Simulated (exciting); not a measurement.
Consider NaScSe2, space group R-3m.

```cif
data_structure
_symmetry_space_group_name_H-M 'P 1'
_symmetry_Int_Tables_number 1
_cell_length_a 7.2641
_cell_length_b 7.2641
_cell_length_c 7.2641
_cell_angle_alpha 31.300
_cell_angle_beta 31.300
_cell_angle_gamma 31.300
_cell_volume 91.82
loop_
_atom_site_label
_atom_site_type_symbol
_atom_site_fract_x
_atom_site_fract_y
_atom_site_fract_z
_atom_site_occupancy
Se1 Se 0.76042 0.76042 0.76042 1
Se2 Se 0.23958 0.23958 0.23958 1
Sc3 Sc 0.50000 0.50000 0.50000 1
Na4 Na 0.00000 0.00000 0.00000 1
```

Absorber: atom 1, with 3 Sc at 2.72 Å and 3 Na at 2.98 Å (distorted octahedral, site symmetry 3m). Method: exciting, all-electron LAPW+lo, PBEsol, exchange and screened direct term (singlet BSE), 3×3×3 shifted k points, 37 conduction bands, |G+q| up to 3 bohr⁻¹, full RPA screening with nempty = 66, Lorentzian half width 1.17 eV.

Q: What does the Se K spectrum look like, and is there a bound core exciton?

Bound core exciton? Yes on this mesh: the first bright state (over 5 % of the brightest) lies at -0.69 eV from the Kohn–Sham onset. Maxima (height): 1.5 eV (0.76) and 5.6 eV (1.00).

Energy from the Kohn–Sham onset, core level to the lowest empty state found on the meshes used; Im ε in relative units:

```
E (eV)  Im ε
  -9.5  0.03
  -9.0  0.03
  -8.5  0.03
  -8.0  0.03
  -7.5  0.04
  -7.0  0.04
  -6.5  0.04
  -6.0  0.05
  -5.5  0.06
  -5.0  0.06
  -4.5  0.07
  -4.0  0.09
  -3.5  0.10
  -3.0  0.12
  -2.5  0.16
  -2.0  0.21
  -1.5  0.28
  -1.0  0.39
  -0.5  0.51
   0.0  0.62
   0.5  0.70
   1.0  0.74
   1.5  0.76
   2.0  0.74
   2.5  0.73
   3.0  0.77
   3.5  0.84
   4.0  0.90
   4.5  0.93
   5.0  0.97
   5.5  1.00
   6.0  0.99
   6.5  0.94
   7.0  0.89
   7.5  0.84
   8.0  0.79
   8.5  0.73
   9.0  0.68
   9.5  0.64
  10.0  0.62
  10.5  0.60
  11.0  0.57
  11.5  0.53
  12.0  0.51
  12.5  0.48
  13.0  0.47
  13.5  0.48
  14.0  0.48
  14.5  0.48
  15.0  0.47
  15.5  0.46
  16.0  0.45
  16.5  0.44
  17.0  0.43
  17.5  0.44
  18.0  0.44
  18.5  0.44
  19.0  0.44
  19.5  0.43
  20.0  0.41
```

A mesh of 27 points doesn't converge binding energies, and fine structure above the first lines is partly noise of the mesh. Exchange and the short-range direct term aren't converged in the kernel cutoff. The zero comes from the shifted mesh, which comes near the band minimum without meeting it. The structure is a published determination, not relaxed.

Measured cost of this study's runs, whether or not they are used above (exciting, PBEsol, LAPW, NaScSe2, 4 atoms, k-mesh 3×3×3), all on 4 MPI ranks of Intel Xeon 6975P-C (Granite Rapids), shared host:

| run | empty bands | runs | wall time |
| --- | --- | --- | --- |
| SCF | – | 2 | 30 s each |
| core-level BSE | 37 | 1 | 13 min |

Each time is that of one step. Some steps read the files of earlier runs, which need not all be listed here.

[Banner, clock and machine lines of the logs are left out without a mark of their own.]

[Logs are printed without paths, hosts, clocks, repeated set-up lines and the standing remarks that a program may print on its own settings, such as how far it seeks lower states.]

[Hosts, paths, dates, database ids (printed as entryN), source tags and the programs' standing remarks are cut or masked in the printed files.]
